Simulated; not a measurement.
# TiRu (Pm-3m): Grüneisen parameters, part 2 of 2

Wanted: mode Grüneisen parameters of TiRu (Pm-3m).

DFT PBEsol, scalar-relativistic, plane waves, PAW; PAW set soft_1.

So far, highest frequency on the path or at a solved wavevector (cm⁻¹): step 2 (the dispersion) 380.

**4. Phonons at the other volume, volume ratio 0.97**

The phonons are repeated at this volume on the same k and q meshes.

Contents of input.yaml:

```yaml
crystal:
  lattice:
    - [3.0151410084, 0.0, 0.0]
    - [0.0, 3.0151410084, 0.0]
    - [0.0, 0.0, 3.0151410084]
  atoms:
    - { symbol: Ti, position: [0.5, 0.5, 0.5] }
    - { symbol: Ru, position: [0.0, 0.0, 0.0] }
kpoints:
  mp_grid: { grid: [16, 16, 16] }
hamiltonian:
  xc: pbesol
  pseudopotentials: { kind: paw, paw: { folder: soft_1 }, xc_functional: pbe }
scf:
  occupations: { method: methfessel_paxton, width: 0.2 }
output:
  eigenvalues: true
phonons:
  method: dfpt
  qmesh: [4, 4, 4]
  temperatures: { t_max: 1000, t_step: 50 }
  qpath:
    path:
      - [[0.0, 0.0, 0.0], [0.0, 0.5, 0.0], [0.5, 0.5, 0.0], [0.0, 0.0, 0.0], [0.5, 0.5, 0.5], [0.0, 0.5, 0.0]]
      - [[0.5, 0.5, 0.5], [0.5, 0.5, 0.0]]
    npoints: 10
```

On the command line:

```bash
dft run input.yaml --threads 4 --pin off --max-ram 10240MiB --backend cpu --events-out ev --progress --plain --runs-dir out
```

Numbers of over 12 decimals in the logs are rounded to 6 here.

The program printed:

```text
[...]
Crystal: 2 atoms, lattice volume = 27.411 Å³
Basis set: ecut = 420 eV, 515 PW (Γ), exchange–correlation on 48×48×48 points (8 copies of the dense FFT grid, shifted against one another)
Bands: 18, of which v1, the nominal top of the filled ones, is band 14 counted from 1 (13 counted from 0)
Symmetry: 48 space group operations
k-points: 165 of 4096
[...]
SCF iter   1: F=—  HF=-8296.349718 eV  |F-HF|=—  |Δ(HF+E_count)|=         —  Δρ=3.09e-1  dr2=4.28e1  ethr=3.10e-3  ⟨swp⟩=4.9  Hψ=25492  notcnv=0
[...]
SCF iter  10: F=-8291.938663 eV  HF=-8291.938663 eV  |F-HF|=0.00e0  |Δ(HF+E_count)|=  1.09e-11  S|Δr|=    0.00e0  Δρ=4.38e-8  dr2=5.77e-13  ethr=1.00e-12  ⟨swp⟩=10.2  Hψ=16850  notcnv=0
SCF 1 converged in 10 iterations: F = -8291.938663 eV  dr2 = 5.77e-13
[...]
SCF iter   5: F=-8291.938663 eV  HF=-8291.938663 eV  |F-HF|=1.82e-12  |Δ(HF+E_count)|=  3.64e-12  S|Δr|=    0.00e0  Δρ=8.83e-8  dr2=3.73e-12  ethr=1.00e-12  ⟨swp⟩=1.8  Hψ=3801  notcnv=0
SCF 2 converged in 5 iterations: F = -8291.938663 eV  dr2 = 3.73e-12
[...]
NSCF: frozen V_eff on 165 k-points
WARN: eigensolver did not converge in 3 slots of this pass, the one above among them; of largest residual over every band (k=31): 1 band(s) unlocked (lowest unlocked band 21, counted from 0; max residual 3.79e-5 eV among the unlocked bands, 3.79e-5 eV over every band); of lowest unlocked band (k=15): band 21
[...]
SCF converged after 10 iterations
[...]
Free energy (F): -8291.938663 eV
[...]
Internal energy: -8291.937823 eV  (E = F + TS)
E sigma→0 (E₀):  -8291.938453 eV
Entropy (-TS):   -0.000839 eV (-0.420 meV/atom)
Fermi energy:    20.211380 eV
[...]
--- Band table (eV; the first three rows and the last of 165) ---
  k-point 0: bands = [... 10 lower, 14.8643, 18.6085, 18.6085, 18.6085, 21.8054, 21.8054, 23.6976, 23.6976, ... 4 higher]
  k-point 1: bands = [... 10 lower, 14.9308, 18.5946, 18.5946, 18.6371, 21.7228, 21.8351, 23.5342, 23.5342, ... 4 higher]
  k-point 2: bands = [... 10 lower, 15.1236, 18.5568, 18.5568, 18.7215, 21.4841, 21.9201, 23.1179, 23.1179, ... 4 higher]
  k-point 164: bands = [... 10 lower, 16.5691, 18.6687, 18.6687, 18.6687, 20.8328, 20.8328, 23.3192, 23.3192, ... 4 higher]
[...]
ASR residual: 2.693e-5 → 0.000e0 eV/Å²; symmetrization residual: 7.430e-6 eV/Å²
  ASR residual per site (eV/Å²): 4.73e-6 2.69e-5
  Γ frequencies (cm⁻¹): 0.00 0.00 0.00 246.54 246.54 246.54
--- Phonons (arbitrary-q DFPT): 10 irreducible q on the 4×4×4 mesh ---
[...]
interpolated dispersion: 62 rows × 6 modes
[...]
```

It took 3.3 min on 4 threads of AMD EPYC 9R45, shared host; peak memory 3.4 GiB; 12 min of CPU time.

This step gave:

- sum-rule residual before enforcement: 2.69e-5 eV/Å²
- highest frequency on the path or at a solved wavevector: 393.4 cm⁻¹
- mean frequency: 229 cm⁻¹
- Debye temperature (second moment): 441 K
- logarithmic mean frequency: 219.3 cm⁻¹
- highest optical mode at the zone centre (no LO-TO term): 246.5 cm⁻¹
- lowest optical zone-centre mode: 246.5 cm⁻¹
- lowest mode on the q mesh (acoustic modes at Γ apart): 93.03 cm⁻¹
- zero-point energy per atom: 42.59 meV
- heat capacity at 300 K: 22.45 J/(mol atoms K)
- vibrational entropy at 300 K: 24.98 J/(mol atoms K)

Frequencies (cm⁻¹) solved at each irreducible wavevector; negative means imaginary. Frequencies by wavevector, by row:

| q in reciprocal lattice units | star | mode 1 | mode 2 | mode 3 | mode 4 | mode 5 | mode 6 |
| --- | --- | --- | --- | --- | --- | --- | --- |
| 0 0 0 | 1 | 0 | 0 | 0 | 246.5 | 246.5 | 246.5 |
| 0 0 0.25 | 6 | 93 | 93 | 173.6 | 234.7 | 234.7 | 323.4 |
| 0 0 -0.5 | 3 | 176.4 | 176.4 | 181.6 | 181.6 | 233.3 | 393.4 |
| 0 0.25 0.25 | 12 | 127.7 | 144.4 | 205.8 | 222.9 | 283.3 | 302.3 |
| 0 0.25 -0.5 | 12 | 177 | 196.8 | 200.9 | 203.1 | 270.4 | 348.2 |
| 0 -0.5 -0.5 | 3 | 177.6 | 205.9 | 211.5 | 211.5 | 313.7 | 313.7 |
| 0.25 0.25 0.25 | 8 | 171.9 | 171.9 | 214.1 | 276.6 | 276.6 | 291.2 |
| 0.25 0.25 -0.5 | 12 | 203.4 | 206.9 | 212.7 | 245.9 | 273.7 | 323.7 |
| 0.25 -0.5 -0.5 | 6 | 216.7 | 222.4 | 222.4 | 258 | 309.1 | 309.1 |
| -0.5 -0.5 -0.5 | 1 | 240.4 | 240.4 | 240.4 | 291.4 | 291.4 | 291.4 |

The highest optical mode at the zone centre (no LO-TO term) is 246.5 cm⁻¹, +16.7 cm⁻¹ against the base run.

**5. Relaxing at another volume, volume ratio 1.03**

The volume is scaled by 1.03 and held; symmetry leaves nothing to relax, so this is a single point. The modes can then be followed against volume.

input.yaml, the sections that differ from step 4:

```yaml
crystal:
  lattice:
    - [3.0760693635, 0.0, 0.0]
    - [0.0, 3.0760693635, 0.0]
    - [0.0, 0.0, 3.0760693635]
  atoms:
    - { symbol: Ti, position: [0.5, 0.5, 0.5] }
    - { symbol: Ru, position: [0.0, 0.0, 0.0] }
output:
  forces: true
  stress: true
  eigenvalues: true
# kpoints, hamiltonian, scf: as in step 4
# phonons: removed
```

The program printed:

```text
[...]
Crystal: 2 atoms, lattice volume = 29.106 Å³
Basis set: ecut = 420 eV, 587 PW (Γ), exchange–correlation on 48×48×48 points (8 copies of the dense FFT grid, shifted against one another)
Bands: 18, of which v1, the nominal top of the filled ones, is band 14 counted from 1 (13 counted from 0)
Symmetry: 48 space group operations
[...]
k-points: 165 of 4096
[...]
--- Band table (eV; the first three rows and the last of 165) ---
  k-point 0: bands = [... 10 lower, 13.9088, 17.3394, 17.3394, 17.3394, 20.3112, 20.3112, 22.0344, 22.0344]
  k-point 1: bands = [... 10 lower, 13.9680, 17.3264, 17.3264, 17.3659, 20.2379, 20.3377, 21.8869, 21.8869]
  k-point 2: bands = [... 10 lower, 14.1393, 17.2908, 17.2908, 17.4437, 20.0255, 20.4131, 21.5094, 21.5094]
  k-point 164: bands = [... 10 lower, 15.3903, 17.3811, 17.3811, 17.3811, 19.3637, 19.3637, 21.6990, 21.6990]
[key lines of the parts left out:]
SCF converged after 9 iterations
Free energy (F): -8291.940696 eV
Fermi energy:    18.809926 eV
P = ⅓ Tr σ = -6.4795 GPa (-64.795 kbar)
```

The job ended after 0.89 s (4 threads; peak memory 0.46 GiB).

This step gave:

| Quantity | Value |
| --- | --- |
| pressure | -6.480 GPa |
| volume per atom | 14.55 Å³ |

The run ends at a pressure of -6.48 GPa.

**6. Phonons at the other volume, volume ratio 1.03**

The phonons are repeated at this volume on the same k and q meshes.

Edit input.yaml of step 5 so:

```diff
@@ -16,4 +16,11 @@
 output:
-  forces: true
-  stress: true
   eigenvalues: true
+phonons:
+  method: dfpt
+  qmesh: [4, 4, 4]
+  temperatures: { t_max: 1000, t_step: 50 }
+  qpath:
+    path:
+      - [[0.0, 0.0, 0.0], [0.0, 0.5, 0.0], [0.5, 0.5, 0.0], [0.0, 0.0, 0.0], [0.5, 0.5, 0.5], [0.0, 0.5, 0.0]]
+      - [[0.5, 0.5, 0.5], [0.5, 0.5, 0.0]]
+    npoints: 10
```

The program printed:

```text
[...]
Crystal: 2 atoms, lattice volume = 29.106 Å³
Basis set: ecut = 420 eV, 587 PW (Γ), exchange–correlation on 48×48×48 points (8 copies of the dense FFT grid, shifted against one another)
Bands: 18, of which v1, the nominal top of the filled ones, is band 14 counted from 1 (13 counted from 0)
Symmetry: 48 space group operations
k-points: 165 of 4096
[...]
k-point 164: bands = [... 10 lower, 15.3903, 17.3812, 17.3812, 17.3812, 19.3637, 19.3637, 21.6991, 21.6991, ... 4 higher]
[...]
ASR residual: 1.874e-5 → 0.000e0 eV/Å²; symmetrization residual: 4.552e-6 eV/Å²
  ASR residual per site (eV/Å²): 4.19e-7 1.87e-5
  Γ frequencies (cm⁻¹): 0.00 0.00 0.00 213.53 213.53 213.53
--- Phonons (arbitrary-q DFPT): 10 irreducible q on the 4×4×4 mesh ---
[...]
interpolated dispersion: 62 rows × 6 modes
[...]
[key lines of the parts left out:]
SCF converged after 11 iterations
Free energy (F): -8291.940696 eV
Fermi energy:    18.809929 eV
```

Wall time 3.4 min (4 threads); peak memory 3.5 GiB.

This step gave:

| Quantity | Value |
| --- | --- |
| sum-rule residual before enforcement | 1.87e-5 eV/Å² |
| highest frequency on the path or at a solved wavevector | 366.8 cm⁻¹ |
| mean frequency | 206.9 cm⁻¹ |
| Debye temperature (second moment) | 398 K |
| logarithmic mean frequency | 198.4 cm⁻¹ |
| highest optical mode at the zone centre (no LO-TO term) | 213.5 cm⁻¹ |
| lowest optical zone-centre mode | 213.5 cm⁻¹ |
| lowest mode on the q mesh (acoustic modes at Γ apart) | 85.18 cm⁻¹ |
| zero-point energy per atom | 38.47 meV |
| heat capacity at 300 K | 22.89 J/(mol atoms K) |
| vibrational entropy at 300 K | 27.25 J/(mol atoms K) |

Frequencies (cm⁻¹) solved at each irreducible wavevector; negative means imaginary. Frequencies by wavevector, by row:

| q in reciprocal lattice units | star | mode 1 | mode 2 | mode 3 | mode 4 | mode 5 | mode 6 |
| --- | --- | --- | --- | --- | --- | --- | --- |
| 0 0 0 | 1 | 0 | 0 | 0 | 213.5 | 213.5 | 213.5 |
| 0 0 0.25 | 6 | 85.2 | 85.2 | 157.3 | 205 | 205 | 298.4 |
| 0 0 -0.5 | 3 | 159.9 | 159.9 | 161.1 | 161.1 | 211.8 | 366.8 |
| 0 0.25 0.25 | 12 | 116.2 | 135.9 | 185.8 | 195.3 | 247 | 282.9 |
| 0 0.25 -0.5 | 12 | 160.3 | 173.1 | 183 | 190.4 | 236.4 | 318 |
| 0 -0.5 -0.5 | 3 | 161 | 179.5 | 197.2 | 197.2 | 275.9 | 275.9 |
| 0.25 0.25 0.25 | 8 | 159.3 | 159.3 | 193.2 | 244.2 | 244.2 | 267.7 |
| 0.25 0.25 -0.5 | 12 | 185.4 | 192.7 | 193.7 | 223.9 | 238.4 | 292.2 |
| 0.25 -0.5 -0.5 | 6 | 196.5 | 204.7 | 204.7 | 232 | 275.3 | 275.3 |
| -0.5 -0.5 -0.5 | 1 | 217.3 | 217.3 | 217.3 | 264.2 | 264.2 | 264.2 |

The highest optical mode at the zone centre (no LO-TO term) is 213.5 cm⁻¹, -16.3 cm⁻¹ against the base run.

**7. Grüneisen parameters**

The Grüneisen parameter of a mode is minus the logarithmic change of its frequency with volume, −d ln ω / d ln V; weighted by heat capacity it gives the expansion.

Numbers from this step:

```
bulk modulus : 234.6 GPa
```

Phonon branches along the path, in cm⁻¹:

| point | branch 1 | branch 2 | branch 3 | branch 4 | branch 5 | branch 6 |
| --- | --- | --- | --- | --- | --- | --- |
| Γ | 0 | 0 | 0 | 230 | 230 | 230 |
| halfway | 89 | 89 | 165 | 220 | 220 | 311 |
| X | 168 | 168 | 171 | 171 | 222 | 380 |
| halfway | 168 | 185 | 192 | 197 | 253 | 333 |
| M | 169 | 192 | 204 | 204 | 294 | 294 |
| halfway | 122 | 140 | 196 | 209 | 265 | 293 |
| Γ | 0 | 0 | 0 | 230 | 230 | 230 |
| halfway | 166 | 166 | 204 | 260 | 260 | 279 |
| R | 229 | 229 | 229 | 278 | 278 | 278 |
| halfway | 194 | 200 | 202 | 235 | 256 | 308 |
| X | 168 | 168 | 171 | 171 | 222 | 380 |
| jump to R | 229 | 229 | 229 | 278 | 278 | 278 |
| halfway | 206 | 214 | 214 | 245 | 292 | 292 |
| M | 169 | 192 | 204 | 204 | 294 | 294 |

The same for volume x 0.97:

| point | branch 1 | branch 2 | branch 3 | branch 4 | branch 5 | branch 6 |
| --- | --- | --- | --- | --- | --- | --- |
| Γ | 0 | 0 | 0 | 246 | 246 | 246 |
| X | 176 | 176 | 182 | 182 | 233 | 393 |
| M | 178 | 206 | 212 | 212 | 314 | 314 |
| Γ | 0 | 0 | 0 | 246 | 246 | 246 |
| R | 240 | 240 | 240 | 291 | 291 | 291 |
| X | 176 | 176 | 182 | 182 | 233 | 393 |
| R | 240 | 240 | 240 | 291 | 291 | 291 |
| M | 178 | 206 | 212 | 212 | 314 | 314 |

The same for volume x 1.03:

| point | branch 1 | branch 2 | branch 3 | branch 4 | branch 5 | branch 6 |
| --- | --- | --- | --- | --- | --- | --- |
| Γ | 0 | 0 | 0 | 214 | 214 | 214 |
| X | 160 | 160 | 161 | 161 | 212 | 367 |
| M | 161 | 180 | 197 | 197 | 276 | 276 |
| Γ | 0 | 0 | 0 | 214 | 214 | 214 |
| R | 217 | 217 | 217 | 264 | 264 | 264 |
| X | 160 | 160 | 161 | 161 | 212 | 367 |
| R | 217 | 217 | 217 | 264 | 264 | 264 |
| M | 161 | 180 | 197 | 197 | 276 | 276 |

The first set of phonon branches as a text plot (rows in cm⁻¹):

```
    385 |       **                                       *
    369 |      *                                       **
    352 |     *   **
    336 |    *                                        *
    320 |           *                                *
    303 |   *        **  ****                      **
    287 |             *****  **         ******  ***       *******
    270 |  *        **     *** *     *** ***********      **
    254 | *                   ***   *  **          **       *
    238 |*        **            *******             ***      *
    221 | ***  ***        *   ****         ********  * ********
    205 |    **     ****** ***          ****      *** *      ****
    189 |    * *  *********  *         * **         ****      * *
    172 |   *   ***********   *         *             ****     **
    156 |      *          ***        **
    139 |                  *** *       *
    123 |     *              **
    107 |  * *                *     ***
     90 |   *                  **
     74 | *                    *    *
     57 |  *                    ** *
     41 |**                        *
     25 |*                       *
      8 |                         *
         Γ      X      M          Γ            R        X|R     M
```

Mode Grueneisen parameter -dln(w)/dln(V), modes matched by rank; at Γ the acoustic branches take the value of a neighbouring point of the path. Mode grüneisen parameters along the path, in :

| point | branch 1 | branch 2 | branch 3 | branch 4 | branch 5 | branch 6 |
| --- | --- | --- | --- | --- | --- | --- |
| Γ | 1.43 | 1.43 | 1.40 | 2.39 | 2.39 | 2.39 |
| halfway | 1.46 | 1.46 | 1.64 | 2.25 | 2.25 | 1.34 |
| X | 1.63 | 1.63 | 2.00 | 2.00 | 1.61 | 1.17 |
| halfway | 1.65 | 2.14 | 1.55 | 1.08 | 2.24 | 1.51 |
| M | 1.64 | 2.29 | 1.17 | 1.17 | 2.14 | 2.14 |
| halfway | 1.57 | 1.01 | 1.70 | 2.20 | 2.28 | 1.10 |
| Γ | 1.49 | 0.54 | 1.80 | 2.39 | 2.39 | 2.39 |
| halfway | 1.27 | 1.27 | 1.71 | 2.08 | 2.08 | 1.40 |
| R | 1.68 | 1.68 | 1.68 | 1.63 | 1.63 | 1.63 |
| halfway | 1.54 | 1.18 | 1.56 | 1.56 | 2.30 | 1.71 |
| X | 1.63 | 1.63 | 2.00 | 2.00 | 1.61 | 1.17 |
| jump to R | 1.68 | 1.68 | 1.68 | 1.63 | 1.63 | 1.63 |
| halfway | 1.63 | 1.38 | 1.38 | 1.77 | 1.92 | 1.92 |
| M | 1.64 | 2.29 | 1.17 | 1.17 | 2.14 | 2.14 |

The mode Grüneisen parameters as a text plot (rows in , shown from 0.7 to 2.4 only):

```
   2.36 |***                   ******                *
   2.29 |*            ***  *****     **             *
   2.22 |   *      ***   **  **  *                    *         *
   2.15 |    **     * *** ***      *   *           *            *
   2.08 | *        *    *               *                     **
   2.01 |     * ***   *                                  *    *
   1.95 |      *  *                      **       *    **    *
   1.88 |        *                 ****    **          **   *
   1.81 |            *   *    *****    *   *     ***       *
   1.74 |  *  *   *      *              *   **   *  * * *    * *
   1.67 |   ** * *************           **  *******  *** ***
   1.60 |      **  *       ***      *    **  ******  * * *** ****
   1.53 |  *  *           *   *             *    * ***     *
   1.47 | ****      *          ****        **     ** *      *
   1.40 |*        **      *    *        *         *   *      *
   1.33 |   *                            **
   1.26 |    *    *  **  * **        ** *          * ***      *
   1.19 |     **** * **** *            *            *   **     **
   1.12 |           *      ****
   1.06 |                            **
   0.99 |                    *
   0.92 |                           *
   0.85 |                     *
   0.78 |                          *
         Γ      X      M          Γ            R        X|R     M
```

(dS/dlnV)/C_V. Table of thermodynamic Grueneisen parameter by temperature:

| temperature (K) | thermodynamic Grueneisen parameter |
| --- | --- |
| 50 | 1.52 |
| 100 | 1.63 |
| 150 | 1.65 |
| 200 | 1.66 |
| 250 | 1.66 |
| 300 | 1.66 |
| 350 | 1.66 |
| 400 | 1.67 |
| 450 | 1.67 |
| 500 | 1.67 |
| 550 | 1.67 |
| 600 | 1.67 |
| 650 | 1.67 |
| 700 | 1.67 |
| 750 | 1.67 |
| 800 | 1.67 |
| 850 | 1.67 |
| 900 | 1.67 |
| 950 | 1.67 |
| 1000 | 1.67 |

Gamma C_V/(B V) at the static volume. Table of volume expansion by temperature:

| temperature (K) | volume expansion (1e-6/K) |
| --- | --- |
| 50 | 2.29 |
| 100 | 9.77 |
| 150 | 14.4 |
| 200 | 16.8 |
| 250 | 18.1 |
| 300 | 18.9 |
| 350 | 19.4 |
| 400 | 19.7 |
| 450 | 19.9 |
| 500 | 20.1 |
| 550 | 20.2 |
| 600 | 20.3 |
| 650 | 20.4 |
| 700 | 20.5 |
| 750 | 20.5 |
| 800 | 20.5 |
| 850 | 20.6 |
| 900 | 20.6 |
| 950 | 20.6 |
| 1000 | 20.6 |

**8. What came out**

* bulk modulus: 235 GPa
* thermodynamic Grüneisen parameter at 300 K: 1.663
* volume expansion at 300 K, estimated: 18.9 × 10⁻⁶ K⁻¹

In words: By this estimate the volume grows by 18.9 × 10⁻⁶ per kelvin at 300 K. The highest optical mode at Γ goes from 247 to 214 cm⁻¹ as the cell grows, a Grüneisen parameter of 2.40. Mode parameters on the path run from 0.54 to 2.4, with a median of 1.6. Branches are matched by rank, so values near crossings are rough. The expansion is the Grüneisen estimate at the static volume, with the static bulk modulus. With no gap, or one that is small against the smearing, the frequencies hang on the k mesh and the smearing, most of all near Kohn anomalies. The PAW files were made for PBE and serve the other functionals too.

[Logs are printed without paths, hosts, clocks, repeated set-up lines and the standing remarks that a program may print on its own settings, such as how far it seeks lower states.]

[Hosts, paths, dates, database ids (printed as entryN), source tags and the programs' standing remarks are cut or masked in the printed files.]
